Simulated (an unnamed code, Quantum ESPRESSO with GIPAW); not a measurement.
# Working through the 17O shielding tensor of ZrO2

A GIPAW calculation (PBEsol, plane-wave PAW, Quantum ESPRESSO with GIPAW in a patched development version; no macroscopic shape term) gives this shielding tensor, in ppm and Cartesian axes, for one O site of ZrO2 (atom 9; bound to Zr4; site symmetry 1):

```
    -82.18      -19.61      -66.52
      1.45     -137.87       39.60
    -38.34       72.38     -159.23
```

The cell is the P2_1/c form of a database entry, atoms relaxed, static and at 0 K.

**Task.** Find the isotropic shielding, the principal values, span and skew, and the reduced anisotropy and asymmetry.

1. The isotropic value is a third of the trace: (-82.18 − 137.87 − 159.23) / 3 = -126.4 ppm.

2. Line positions depend to first order on the symmetric part alone, (σ + σᵀ)/2. The antisymmetric part, at most 16.4 ppm here, drops out. Less the isotropic value, the symmetric part is

```
     44.25       -9.08      -52.43
     -9.08      -11.44       55.99
    -52.43       55.99      -32.80
```

3. For this traceless matrix D, let p = tr(D²)/6 = 2516 and q = det(D)/2 = -17314. With φ = arccos(q / p^(3/2)) / 3 = 32.63°, the eigenvalues are 2√p cos(φ + 120°·m): 84.5, 4.6 and -89.1. So σ11 = -215.5, σ22 = -121.8 and σ33 = -41.9 ppm.

4. Span Ω = σ33 − σ11 = 173.6 ppm. Skew κ = 3(σ_iso − σ22)/Ω = -0.08.

5. In the Haeberlen order, zz is the value farthest from σ_iso (-215.5), yy the nearest (-121.8). The reduced anisotropy is σ_zz − σ_iso = -89.1 ppm and η = (σ_yy − σ_xx)/(σ_zz − σ_iso) = 0.90.

6. From the shielding alone, a static powder pattern of a rigid site is 173.6 ppm wide, with its peak 79.9 ppm from the most shielded edge; the quadrupolar coupling of this nucleus reshapes it and can swamp it.

Measured cost of this study's runs, whether or not they are used above (PBEsol, ZrO2, 12 atoms, k-mesh 4×4×4, cutoff 55 Ry), all on 4 MPI ranks of Arm Neoverse V1, shared host:

| program | run | wall time |
| --- | --- | --- |
| Quantum ESPRESSO's pw.x | SCF | 2.8 min |
| Quantum ESPRESSO's gipaw.x | NMR shieldings | 21 min |

Each time is that of one step. Some steps read the files of earlier runs, which need not all be listed here.

[Banner, clock, file and message-heading lines were taken out of the pw.x and gipaw.x logs.]

[Logs are printed without paths, hosts, clocks, repeated set-up lines and the standing remarks that a program may print on its own settings, such as how far it seeks lower states.]

[Hosts, paths, dates, database ids (printed as entryN), source tags and the programs' standing remarks are cut or masked in the printed files.]

[This study's Quantum ESPRESSO runs used a patched development version (8.0dev).]
